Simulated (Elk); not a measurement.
## CrAgO2: a list in the functional

One start of CrAgO2 is run at each set of the functional.

Program: Elk 11.2.3 (patched build). Level of theory: several functionals; all-electron APW+lo, Dirac cores, scalar-relativistic bands. Results are calculated unless marked as measured.

**1. Set-up**

It takes space group R-3m (No. 166, trigonal). Conventional cell: a = 2.985 Å, b = 2.985 Å, c = 18.510 Å, α = 90.00°, β = 90.00°, γ = 120.00°. Nearest to Cr lie 6 O at 2.00 Å. Ag has 2 O at 2.07 Å nearest. Nearest to O lie 3 Cr at 2.00 Å and 1 Ag at 2.07 Å. Farther neighbours and most contacts between anions are not listed.

**2. Set 1 (LDA (Perdew-Wang)), start ferro +**

Each set takes another functional on the same cell and mesh.

Moments are seeded by fields in the spheres (the last three columns under atoms), set against the wanted direction and reduced each loop.

elk.in

```
tasks
  0

xctype
  3

rgkmax
  7.0

nempty
  12

swidth
  0.005

reducebf
  0.6

epsengy
  1e-05

maxscl
  100

lmaxi
  2

spinpol
  .true.

sppath
  './'

avec
  2.82041624100 1.62836807604 11.65961018894
  -2.82041624100 1.62836807604 11.65961018894
  0.00000000000 -3.25673615188 11.65961018894

atoms
  3
  'Cr.in'
  1
  0.5000000000 0.5000000000 0.5000000000   0.000000 0.000000 -0.225000
  'Ag.in'
  1
  0.0000000000 0.0000000000 0.0000000000   0.000000 0.000000 0.000000
  'O.in'
  2
  0.1119000000 0.1119000000 0.1119000000   0.000000 0.000000 0.000000
  0.8881000000 0.8881000000 0.8881000000   0.000000 0.000000 0.000000

ngridk
  8 8 8
```

Run with:

```sh
$ OMP_NUM_THREADS=2 elk
```

Numbers of over 12 decimals in the logs are rounded to 6 here.

The log of the run:

```text
┌─────────────────────────┐
│ Elk code version 11.2.3 │
└─────────────────────────┘

All units are atomic (Hartree, Bohr, etc.)

┌─────────────────────────────────────────────────┐
│ Ground-state run starting from atomic densities │
└─────────────────────────────────────────────────┘

Lattice vectors :
   2.820416241       1.628368076       11.65961019
  -2.820416241       1.628368076       11.65961019
   0.000000000      -3.256736152       11.65961019

Species : 1 (Cr)
 parameters loaded from : Cr.in
 name : chromium
 nuclear charge    :   -24.00000000
 electronic charge :    24.00000000
 atomic mass :    94783.09202
 muffin-tin radius :    2.247826832
 number of radial points in muffin-tin :    497
 inner part over the whole radius :   0.9741384487E-02
 number on inner part of muffin-tin    :    349
 approximate nuclear radius :   0.6987106690E-04
 number of mesh points to nuclear radius :    165
 atomic positions (lattice), magnetic fields (Cartesian) :
  1 :   0.00000000  0.00000000  0.00000000    0.00000000  0.00000000 -0.22500000

Species : 2 (Ag)
 parameters loaded from : Ag.in
 name : silver
 nuclear charge    :   -47.00000000
 electronic charge :    47.00000000
 atomic mass :    196631.6998
 muffin-tin radius :    2.283350219
 number of radial points in muffin-tin :    597
 inner part over the whole radius :   0.9977181088E-02
 number on inner part of muffin-tin    :    424
 approximate nuclear radius :   0.8648227117E-04
 number of mesh points to nuclear radius :    215
 atomic positions (lattice), magnetic fields (Cartesian) :
  1 :   0.50000000  0.50000000  0.50000000    0.00000000  0.00000000  0.00000000

Species : 3 (O)
 parameters loaded from : O.in
 name : oxygen
 nuclear charge    :   -8.000000000
 electronic charge :    8.000000000
 atomic mass :    29165.12205
 muffin-tin radius :    1.480550738
 number of radial points in muffin-tin :    297
 inner part over the whole radius :   0.9832751064E-02
 number on inner part of muffin-tin    :    203
 approximate nuclear radius :   0.5115538663E-04
 number of mesh points to nuclear radius :     88
 atomic positions (lattice), magnetic fields (Cartesian) :
  1 :  -0.38810000 -0.38810000 -0.38810000    0.00000000  0.00000000  0.00000000
  2 :   0.38810000  0.38810000  0.38810000    0.00000000  0.00000000  0.00000000

Total number of atoms per unit cell :    4
Total muffin-tin volume :    124.6297148
 ratio of muffin-tin to unit cell volume :   0.3879006732

Spin treatment :
 spin-polarised
 global magnetic field (Cartesian) :    0.000000000       0.000000000       0.000000000
 collinear magnetisation in z-direction

Number of Bravais lattice symmetries :   12
Number of crystal symmetries         :   12
Crystal has inversion symmetry
Real symmetric eigensolver will be used

k-point grid :      8     8     8
k-point offset :    0.000000000       0.000000000       0.000000000
k-point set is reduced with full crystal symmetry group
Total number of k-points :       65

Muffin-tin radius times maximum |G+k| :    7.000000000
 using average radius
Maximum |G+k| for APW functions       :    3.737180872
Maximum (1/2)|G+k|²                   :    6.983260436
Maximum |G| for potential and density :    12.00000000
Constant for pseudocharge density :    7
 order of it for each species :   14  14  14
 order of it for pair densities of each species (exact exchange by exxq0 0: 14) :   14  14   5
Radial integration step length :    1

G-vector grid sizes :     48    48    48
Number of G-vectors :     9447

Maximum angular momentum used for
 APW functions            :    8
 outer part of muffin-tin :    6
 inner part of muffin-tin :    2

Number of empty states         :     48
Total number of valence states :    142
Total number of core states    :     42

Third-order local-orbitals added for an l without core states : T
Total number of local-orbitals :     57

Exchange-correlation functional :      3     0     0
 Perdew-Wang/Ceperley-Alder, Phys. Rev. B 45, 13244 (1992)
 gradient requirement :    0
 local density approximation (LDA)

Smearing type :    3
 Fermi-Dirac
Smearing width :   0.5000000000E-02
Effective electronic temperature (K) :    1578.875124

Mixing type :    3
 Broyden mixing, J. Phys. A: Math. Gen. 17, L317 (1984)

Kohn-Sham potential initialised from atomic data

┌──────────────────────────────┐
│ Self-consistent loop started │
└──────────────────────────────┘

┌─────────────────┐
│ Loop number : 1 │
└─────────────────┘

Energies :
 Fermi                       :     0.202096
 sum of occupied eigenvalues :     -3870.8292587503
 electron kinetic            :      6758.0886260635
 core electron kinetic       :      6433.2794276844
 Coulomb                     :     -13062.088211247
 Coulomb potential           :     -10364.761955356
 nuclear-nuclear             :     -794.88417253255
 electron-nuclear            :     -14190.021791813
 Hartree                     :      1922.8177530987
 Madelung                    :     -7879.7072335691
 xc potential                :     -264.07111127360
 xc effective B-field        :    -0.82613816992121E-01
 external B-field            :      0.000000
 exchange                    :     -199.49895529487
 correlation                 :     -7.603360
 electron entropic           :    -0.72564540286966E-02
 total energy                :     -6511.1091572317
 (external B-field energy excluded from total)

Density of states at Fermi energy :    93.50087511
 (states/Hartree/unit cell)

Estimated indirect band gap :   0.8091002320E-04
 from k-point 55 to k-point 19
Estimated direct band gap   :   0.1543025941E-02
 at k-point 4

Charges :
 core                        :    42.00000000
 valence                     :    45.00000000
 interstitial                :    5.858498638
 muffin-tins (core leakage)
  species : 1 (Cr)
   atom 1                    :    21.33856969     ( -0.3517052852E-05)
  species : 2 (Ag)
   atom 1                    :    44.98171791     ( -0.5132057421E-05)
  species : 3 (O)
   atom 1                    :    7.410606882     ( -0.3780604801E-05)
   atom 2                    :    7.410606882     ( -0.3780604801E-05)
 total in muffin-tins        :    81.14150136
 total calculated charge     :    86.99568755
 total charge                :    87.00000000
 error                       :   0.4312451919E-02

Moments :
 interstitial                :   0.2212931943
 muffin-tins
  species : 1 (Cr)
   atom 1                    :    1.986930317
  species : 2 (Ag)
   atom 1                    :  -0.6218562501E-02
  species : 3 (O)
   atom 1                    :   0.1480810687E-01
   atom 2                    :   0.1480810687E-01
 total in muffin-tins        :    2.010327968
 total moment                :    2.231621162

[... earlier loops left out ...]

┌──────────────────┐
│ Loop number : 20 │
└──────────────────┘

Energies :
 Fermi                       :     0.270151
 sum of occupied eigenvalues :     -3865.6577994090
 electron kinetic            :      6765.8756567901
 core electron kinetic       :      6433.5057328662
 Coulomb                     :     -13069.396273210
 Coulomb potential           :     -10356.723736472
 nuclear-nuclear             :     -794.88417253255
 electron-nuclear            :     -14212.827779733
 Hartree                     :      1938.3156790552
 Madelung                    :     -7891.0344049739
 xc potential                :     -274.66227165969
 xc effective B-field        :    -0.147448
 external B-field            :      0.000000
 exchange                    :     -199.84080080748
 correlation                 :     -7.603157
 electron entropic           :    -0.97274777526276E-03
 total energy                :     -6510.9655469622
 (external B-field energy excluded from total)

Density of states at Fermi energy :    8.073418887
 (states/Hartree/unit cell)

Estimated indirect band gap :   0.7342853657E-02
 from k-point 1 to k-point 2
Estimated direct band gap   :   0.3105279857E-01
 at k-point 56

Charges :
 core                        :    42.00000000
 valence                     :    45.00000000
 interstitial                :    5.836515589
 muffin-tins (core leakage)
  species : 1 (Cr)
   atom 1                    :    22.48852881     ( -0.3517061069E-05)
  species : 2 (Ag)
   atom 1                    :    45.19308408     ( -0.5133213001E-05)
  species : 3 (O)
   atom 1                    :    6.740935759     ( -0.3775234793E-05)
   atom 2                    :    6.740935759     ( -0.3775234793E-05)
 total in muffin-tins        :    81.16348441
 total calculated charge     :    86.99635999
 total charge                :    87.00000000
 error                       :   0.3640012721E-02

Moments :
 interstitial                :   0.2202824723
 muffin-tins
  species : 1 (Cr)
   atom 1                    :    2.717718981
  species : 2 (Ag)
   atom 1                    :   0.3476317858E-01
  species : 3 (O)
   atom 1                    :  -0.2006751846E-02
   atom 2                    :  -0.2006751846E-02
 total in muffin-tins        :    2.748468656
 total moment                :    2.968751128

┌──────────────────────────────┐
│ Self-consistent loop stopped │
└──────────────────────────────┘

Wrote STATE.OUT
```

Wall time 3.9 min (2 threads of Arm Neoverse V2, shared host); peak memory 0.2 GiB.

Spin moment in the muffin-tin sphere by atom:

```csv
atom,spin moment in the muffin-tin sphere (μB)
Cr1,2.72
Ag2,0.03
O3,0.00
O4,0.00
```

Read from the output:

| Item | Value |
| --- | --- |
| magnetization | 2.969 μB |
| final state | ferromagnetic |

After 20 cycles the largest moment stands at 2.72 μB.

**3. Set 2 (PBE), start ferro +**

Changes to elk.in since step 2:

```diff
@@ -4,3 +4,3 @@
 xctype
-  3
+  20
```

Run with:

```sh
$ OMP_NUM_THREADS=2 elk
```

The log of the run:

```text
┌─────────────────────────┐
│ Elk code version 11.2.3 │
└─────────────────────────┘

All units are atomic (Hartree, Bohr, etc.)

┌─────────────────────────────────────────────────┐
│ Ground-state run starting from atomic densities │
└─────────────────────────────────────────────────┘

Lattice vectors :
   2.820416241       1.628368076       11.65961019
  -2.820416241       1.628368076       11.65961019
   0.000000000      -3.256736152       11.65961019

Species : 1 (Cr)
 muffin-tin radius :    2.247826832
 atomic positions (lattice), magnetic fields (Cartesian) :
  1 :   0.00000000  0.00000000  0.00000000    0.00000000  0.00000000 -0.22500000

Species : 2 (Ag)
 muffin-tin radius :    2.283350219
 atomic positions (lattice), magnetic fields (Cartesian) :
  1 :   0.50000000  0.50000000  0.50000000    0.00000000  0.00000000  0.00000000

Species : 3 (O)
 muffin-tin radius :    1.480550738
 atomic positions (lattice), magnetic fields (Cartesian) :
  1 :  -0.38810000 -0.38810000 -0.38810000    0.00000000  0.00000000  0.00000000
  2 :   0.38810000  0.38810000  0.38810000    0.00000000  0.00000000  0.00000000

Total number of atoms per unit cell :    4
Total muffin-tin volume :    124.6297148
 ratio of muffin-tin to unit cell volume :   0.3879006732

Spin treatment :
 spin-polarised
 global magnetic field (Cartesian) :    0.000000000       0.000000000       0.000000000
 collinear magnetisation in z-direction

Number of Bravais lattice symmetries :   12
Number of crystal symmetries         :   12
Crystal has inversion symmetry
Real symmetric eigensolver will be used

k-point grid :      8     8     8
k-point offset :    0.000000000       0.000000000       0.000000000
k-point set is reduced with full crystal symmetry group
[...]
Coulomb potential           :     -10365.875171656
 nuclear-nuclear             :     -794.88417253255
 electron-nuclear            :     -14224.814835925
 Hartree                     :      1939.7538303587
 Madelung                    :     -7897.0075922705
 xc potential                :     -280.21974508034
 xc effective B-field        :    -0.176505
 external B-field            :      0.000000
 exchange                    :     -211.29585943623
 correlation                 :     -4.139018
 electron entropic           :    -0.38179150669065E-03
 total energy                :     -6518.7408553254
 (external B-field energy excluded from total)

Density of states at Fermi energy :    2.678777646
 (states/Hartree/unit cell)

Estimated indirect band gap :   0.2228403592E-01
 from k-point 20 to k-point 1
Estimated direct band gap   :   0.4242489253E-01
 at k-point 35

Charges :
 core                        :    42.00000000
 valence                     :    45.00000000
 interstitial                :    5.775268977
 muffin-tins (core leakage)
  species : 1 (Cr)
   atom 1                    :    22.46313507     ( -0.2196388103E-06)
  species : 2 (Ag)
   atom 1                    :    45.20791086     ( -0.2897249587E-06)
  species : 3 (O)
   atom 1                    :    6.776842547     (  0.2112268156E-06)
   atom 2                    :    6.776842547     (  0.2112268156E-06)
 total in muffin-tins        :    81.22473102
 total calculated charge     :    86.99624426
 total charge                :    87.00000000
 error                       :   0.3755736910E-02

Moments :
 interstitial                :   0.2158727641
 muffin-tins
  species : 1 (Cr)
   atom 1                    :    2.749844434
  species : 2 (Ag)
   atom 1                    :   0.3074238652E-01
  species : 3 (O)
   atom 1                    :  -0.2899409947E-02
   atom 2                    :  -0.2899409947E-02
 total in muffin-tins        :    2.774788001
 total moment                :    2.990660765

┌──────────────────────────────┐
│ Self-consistent loop stopped │
└──────────────────────────────┘

Wrote STATE.OUT
```

Elapsed: 7.4 min, on 2 threads; peak memory 0.28 GiB; 15 min of CPU time.

Spin moment in the muffin-tin sphere by atom:

```csv
atom,spin moment in the muffin-tin sphere (μB)
Cr1,2.75
Ag2,0.03
O3,0.00
O4,0.00
```

Read from the output:

```yaml
magnetization: 2.991 μB
final_state: ferromagnetic
```

The largest moment moves by +0.03 μB from set 1, at 1.9 times its CPU time.

**4. Set 3 (PBEsol), start ferro +**

Changes to elk.in since step 3:

```diff
@@ -4,3 +4,3 @@
 xctype
-  20
+  22
```

Run with:

```sh
$ OMP_NUM_THREADS=2 elk
```

The log of the run:

```text
┌─────────────────────────┐
│ Elk code version 11.2.3 │
└─────────────────────────┘

All units are atomic (Hartree, Bohr, etc.)

┌─────────────────────────────────────────────────┐
│ Ground-state run starting from atomic densities │
└─────────────────────────────────────────────────┘

Lattice vectors :
   2.820416241       1.628368076       11.65961019
  -2.820416241       1.628368076       11.65961019
   0.000000000      -3.256736152       11.65961019

Species : 1 (Cr)
 muffin-tin radius :    2.247826832
[...]
total charge                :    87.00000000
 error                       :   0.3703360531E-02

Moments :
 interstitial                :   0.2254121872
 muffin-tins
  species : 1 (Cr)
   atom 1                    :    2.744199725
  species : 2 (Ag)
   atom 1                    :   0.3209726885E-01
  species : 3 (O)
   atom 1                    :  -0.8006936823E-02
   atom 2                    :  -0.8006936823E-02
 total in muffin-tins        :    2.760283121
 total moment                :    2.985695308

┌──────────────────────────────┐
│ Self-consistent loop stopped │
└──────────────────────────────┘

Wrote STATE.OUT

[key lines of the parts left out:]
total energy                :     -6514.6914363144
```

The job ended after 7.2 min (2 threads; peak memory 0.3 GiB).

Read from the output:

```
magnetization  : 2.986 μB
final state    : ferromagnetic
largest moment : 2.744 μB
```

The largest moment moves by -0.01 μB from set 2, at 0.96 times its CPU time.

(Part 1 of 2 ends here.)

[Logs and program files are shortened in this print: banners, set-up blocks, solver, clock and traceback lines can be left out without a mark of their own.]

[Logs are printed without paths, hosts, clocks, repeated set-up lines and the standing remarks that a program may print on its own settings, such as how far it seeks lower states.]

[Hosts, paths, dates, database ids (printed as entryN), source tags and the programs' standing remarks are cut or masked in the printed files.]

[Where a cell is said to come from a database of computed structures, the database is the Materials Project.]
